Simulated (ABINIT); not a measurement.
# BeSe (F-43m): ε∞ against volume

The cell of BeSe (F-43m) is scaled evenly and the response computed anew at each volume, on one mesh.

Cell: a, b, c = 3.585, 3.585, 3.585 Å (primitive vectors), 2 atoms.

Method: ABINIT 10.8.3, PBE, independent particles, k-mesh 11×11×11, Lorentzian half width 0.04 eV.

Launch of the response step: `optic optic.abi`. The series took 4.7 min in all, its band step included, on 4 threads of Intel(R) Xeon(R) Processor @ 2.70GHz (shared host).

| V/V₀ | V (Å³, primitive cell) | ε∞ |
| --- | --- | --- |
| 0.94 | 30.63 | 6.5278 |
| 0.97 | 31.60 | ? |
| 1.00 | 32.58 | 6.4338 |
| 1.03 | 33.56 | 6.3954 |
| 1.06 | 34.54 | 6.3630 |

For small changes the quantity should be close to linear in ln V.

Working, on the rows shown:

| x = ln(V/V₀) | y = ε∞ |
| --- | --- |
| -0.0618754 | 6.5278 |
| 0 | 6.4338 |
| 0.0295588 | 6.3954 |
| 0.0582689 | 6.363 |

Means: x̄ = 0.0064881, ȳ = 6.43. Σ(x − x̄)(y − ȳ) = -0.01098, Σ(x − x̄)² = 0.007929. Slope = -0.01098 / 0.007929 = -1.385; intercept = ȳ − slope · x̄ = 6.439. The line misses the rows shown by at most 0.0052.

**Question.** Predict the last column of the withheld row from the fit.

**Answer.** At x = -0.030459 the line gives y = 6.4812. The run gave 6.4788, so the interpolation is off by 0.0024, 1.4 % of the range in the table.

Between the rows on either side of x = 0 the slope is (6.3954 − 6.4788) / (0.029559 − (-0.030459)) = -1.39. So d ln ε∞/d ln V = -0.22 at V₀: ε∞ rises under slight compression. Fixed polarisabilities with Lorentz local fields (Clausius-Mossotti) would give −(ε − 1)(ε + 2)/3ε = -2.37, so the polarisability itself falls as the cell is compressed. The cell comes from an older database entry, whose edges can be off by a per cent or so. Excitons are left out and so are local fields; PBE gaps are as a rule too small. The values come from a sum over the points of one k-mesh and carry its error, which grows as the direct gap shrinks. Spin-orbit coupling is left out.
